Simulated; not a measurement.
# Trilayer T-MgBr2 in a field along the normal: induced dipole (PBEsol)

A gate puts a field across trilayer T-MgBr2. How large is the induced dipole, and what happens to the gap?

All values are computed: unnamed code, PBEsol, plane waves, no spin–orbit coupling; sawtooth field with a dipole correction, atoms held at their zero-field places, cell area 12.57 Å². The field is the one in the vacuum. Energy changes count from the zero-field run.

| field (V/Å) | dipole (e·Å) | energy change (meV) | gap on the path (eV) |
| --- | --- | --- | --- |
| 0.05 | 0.045 | -1.1 | 4.43 |
| 0.1 | 0.090 | -4.5 | 4.37 |
| 0.2 | ? | ? | ? |
| 0.3 | 0.270 | -40.5 | 3.72 |
| 0.4 | 0.360 | -72.0 | 3.35 |

**Fit.** A least-squares line through the shown values, as rounded, is dipole = 0.000 + 0.9 × field (V/Å); it misses them by 0.000 e·Å at most. The fit misses the rows by 0.000 e·Å on average, and their plain mean by 0.124 e·Å, so the fit does better. The slope is the electronic polarisability of the cell, α = 0.9 e·Å²/V. It also sets the energy, −αF²/2 for a sheet without a dipole of its own: -72.0 meV at 0.4 V/Å. From the weakest to the strongest field the gap on the path changes by -1.08 eV, since the field shifts the levels of one sheet against the other.

**The withheld row.** The prediction is 0.000 + 0.9 × (0.2) = 0.180 e·Å. The run gave dipole 0.180 e·Å, energy change -18.0 meV, gap on the path 4.07 eV. The miss in dipole is +0.000 e·Å, within the scatter of the fitted rows. The mean of the shown rows would have missed by -0.011 e·Å.

Ions don't move, so the lattice part of the screening is missing; semilocal functionals overestimate polarisabilities somewhat.

Wall times in the study that this comes from, which may hold more runs than are used here (MgBr2, 9 atoms, cutoff 420 eV), all on 4 threads of Arm Neoverse V2, shared host:

| run | level | k-mesh | runs | wall time |
| --- | --- | --- | --- | --- |
| relaxation of atoms | PBEsol+D3(BJ) | 6×6×1 | 1 | 6.3 s |
| SCF, states at listed k-points and DOS | PBEsol | 12×12×1 | 1 | 16 s |
| SCF and bands | PBEsol | 12×12×1 | 5 | 32 s each |
